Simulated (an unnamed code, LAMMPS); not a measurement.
# Settings and their price: Mg2+ FSI- in sulfolane at 400 K (188 atoms)

Density of this cell: 1.48 g/cm³. The cell holds 188 atoms: 36 O, 18 S, 40 C, 80 H, 4 N, 8 F and 2 Mg. Its edges and angles: a = 13.016 Å, b = 13.016 Å, c = 13.016 Å, α = 90.0°, β = 90.0°, γ = 90.0°. 10 sulfolane, 2 Mg2+, 4 FSI- placed at random, at 1.48 g/cm³; overlaps pushed apart, then 10 ps at 550 K with divalent ions of Li, Roberts, Chakravorty and Merz (J. Chem. Theory Comput. 9, 2733 (2013)); MMFF94 bonds, angles, torsions, charges and radii (Halgren, J. Comput. Chem. 17, 490 (1996)) in harmonic and 12-6 forms; charges of ions scaled by 0.8. Snapshot after 30 ps at 400 K and fixed volume.

Geometry: as built.

Reference run: Kohn-Sham DFT, PBE+D4, PAW (set soft_2), plane waves (unnamed code), cutoff 420 eV, Γ point, fixed occupations.

| Item | Value |
| --- | --- |
| r.m.s. force component | 1.095 eV/Å |
| pressure | 3.46 GPa |
| gap (highest filled to lowest empty level) | 4.27 eV |
| SCF cycles | 11 |
| time | 42 s on 4 threads of Intel Xeon Platinum 8488C (Sapphire Rapids), shared host |

Variants, in no order:
A. charge +1 (smearing 0.025 eV, spin polarised)
B. k-mesh 2×2×2
C. cutoff 350 eV
D. basis.xc_grid = 4, hamiltonian.xc = "revpbe", scf.mixing.algorithm = "broyden" and scf.mixing.beta = 0.5
E. dispersion D3(BJ)

**Question.** Rank the variants by how far their forces lie from the reference's, least first.

B, E, C, D, A.

```csv
variant,"Δ force, r.m.s. (meV/Å)",share of r.m.s. force (%)
B. k-mesh 2×2×2,0.571,0.0522
E. dispersion D3(BJ),4.21,0.384
C. cutoff 350 eV,21.9,2.01
"D. basis.xc_grid = 4, hamiltonian.xc = "revpbe", scf.mixing.algorithm = "broyden" and scf.mixing.beta = 0.5",61.0,5.57
"A. charge +1 (smearing 0.025 eV, spin polarised)",92.3,8.44
```

[Logs are printed without paths, hosts, clocks, repeated set-up lines and the standing remarks that a program may print on its own settings, such as how far it seeks lower states.]

[Hosts, paths, dates, database ids (printed as entryN), source tags and the programs' standing remarks are cut or masked in the printed files.]

[The MMFF94 radii named for the starting cell were scaled by 0.96; in molecules described by MMFF94, hydrogen bound to N, O or S took a small fixed 12-6 site in their place.]
